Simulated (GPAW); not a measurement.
Two runs for the O K edge of atom 3 in BaBiO3 (R32). Run A: GPAW, LDA, excited-electron core hole (neutral cell), 10-atom cell with 6.3 Å between holes, 4×4×4 k points, dipole transitions, Gaussian full width 0.9 eV up to 4 eV, rising linearly to 3.5 eV at 25 eV, without spin-orbit coupling. Run B differs in one choice.

Energy from the lowest empty level; intensity scaled to a mean of 1 over the first 20 eV:

| E (eV) | A | B |
| --- | --- | --- |
| -2.0 | 0.00 | 0.00 |
| -1.0 | 0.00 | 0.00 |
| 0.0 | 0.20 | 0.34 |
| 1.0 | 0.27 | 1.78 |
| 2.0 | 0.27 | 2.71 |
| 3.0 | 1.83 | 2.41 |
| 4.0 | 2.66 | 1.41 |
| 5.0 | 2.22 | 1.07 |
| 6.0 | 1.49 | 0.61 |
| 7.0 | 1.44 | 0.99 |
| 8.0 | 1.03 | 0.95 |
| 9.0 | 0.74 | 0.68 |
| 10.0 | 1.07 | 0.51 |
| 11.0 | 0.86 | 0.67 |
| 12.0 | 0.53 | 0.84 |
| 13.0 | 0.62 | 0.74 |
| 14.0 | 0.89 | 0.58 |
| 15.0 | 0.90 | 0.54 |
| 16.0 | 0.70 | 0.61 |
| 17.0 | 0.59 | 0.66 |
| 18.0 | 0.61 | 0.71 |
| 19.0 | 0.72 | 0.84 |
| 20.0 | 0.82 | 0.97 |
| 21.0 | 0.91 | 1.09 |
| 22.0 | 1.04 | 1.23 |
| 23.0 | 1.17 | 1.36 |
| 24.0 | 1.32 | 1.39 |
| 25.0 | 1.48 | 1.26 |
| 26.0 | 1.53 | 1.04 |
| 27.0 | 1.39 | 0.86 |
| 28.0 | 1.15 | 0.81 |
| 29.0 | 0.94 | 0.90 |

Q: What was changed?
a) the volume of the cell
b) the plane-wave cutoff
c) the size of the supercell
d) the broadening

(c): run B changes the supercell atoms from 10 to 5, and the k mesh follows the cell. The scaled spectrum changes by 66 % r.m.s. A shift of -2.0 eV leaves 20 %. The highest intensity below 16 eV goes from 3.6 eV (2.77) to 2.4 eV (3.24). Other settings could leave a like mark; this is the one that was changed.

Wall times of the underlying runs (GPAW, LDA, BaBiO3, cutoff 500 eV), all on 4 MPI ranks of Intel Xeon Platinum 8488C (Sapphire Rapids), shared host:

| run | atoms | k-mesh | spectrum's k-mesh | empty bands | core hole | wall time |
| --- | --- | --- | --- | --- | --- | --- |
| SCF | 5 | 6×6×6 | – | – | – | 23 s |
| core-level spectrum | 10 | 3×3×3 | 4×4×4 | 107 | XCH | 1.8 min |
| core-level spectrum (altered settings) | 5 | 4×4×4 | 5×5×5 | 55 | XCH | 30 s |

[Hosts, paths, dates, database ids (printed as entryN), source tags and the programs' standing remarks are cut or masked in the printed files.]

[Lists of maxima count a maximum above −3 eV only where it reaches 4 % of the highest in the window and stands out from its surroundings by 2 % of it (1.5 % where it reaches 55 %); shoulders and weaker maxima are passed over, and of the rest the first, up to two pre-edge ones and the few strongest are named.]
